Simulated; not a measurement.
### Be (Im-3m, 1 atom in the cell): the cell at rest

The structure is cubic, space group Im-3m (No. 229). Conventional cell: a = 2.492 Å, b = 2.492 Å, c = 2.492 Å, α = 90.00°, β = 90.00°, γ = 90.00°. Nearest to Be lie 8 Be at 2.16 Å.

```
Be
1.0
    -1.24617    1.24617    1.24617
     1.24617   -1.24617    1.24617
     1.24617    1.24617   -1.24617
Be
1
Direct
  0.00000 0.00000 0.00000
```

```yaml
method: DFT PBEsol, scalar-relativistic, plane waves, PAW; PAW set soft_1
program: unnamed code
settings_of_one_run: cutoff 420 eV, 24×24×24 k-mesh, Methfessel-Paxton occupations, smearing width 0.2 eV, PAW set soft 1
cost: 3 runs, 5.1 s in all on 4 threads of Arm Neoverse V1, shared host (the runs of this entry)
notes: This is not the structure that Be takes at ambient pressure and room temperature (hexagonal, No. 194); it is a model or a phase of other conditions. The PAW files were made for PBE and serve the other functionals too.
space_group_after_relaxation_within_0p01_a: Im-3m
lattice_constant_a: 2.492 Å
lattice_constant_b: 2.492 Å
lattice_constant_c: 2.492 Å
volume_per_atom: 7.74 Å³
```

The forces vanish by symmetry and the pressure is 0.000 GPa, within the tolerances set. The cell now holds 7.74 Å³/atom. The relaxation keeps the symmetry of its start, so it says nothing on stability against lower symmetry.

[Logs are printed without paths, hosts, clocks, repeated set-up lines and the standing remarks that a program may print on its own settings, such as how far it seeks lower states.]

[Hosts, paths, dates, database ids (printed as entryN), source tags and the programs' standing remarks are cut or masked in the printed files.]
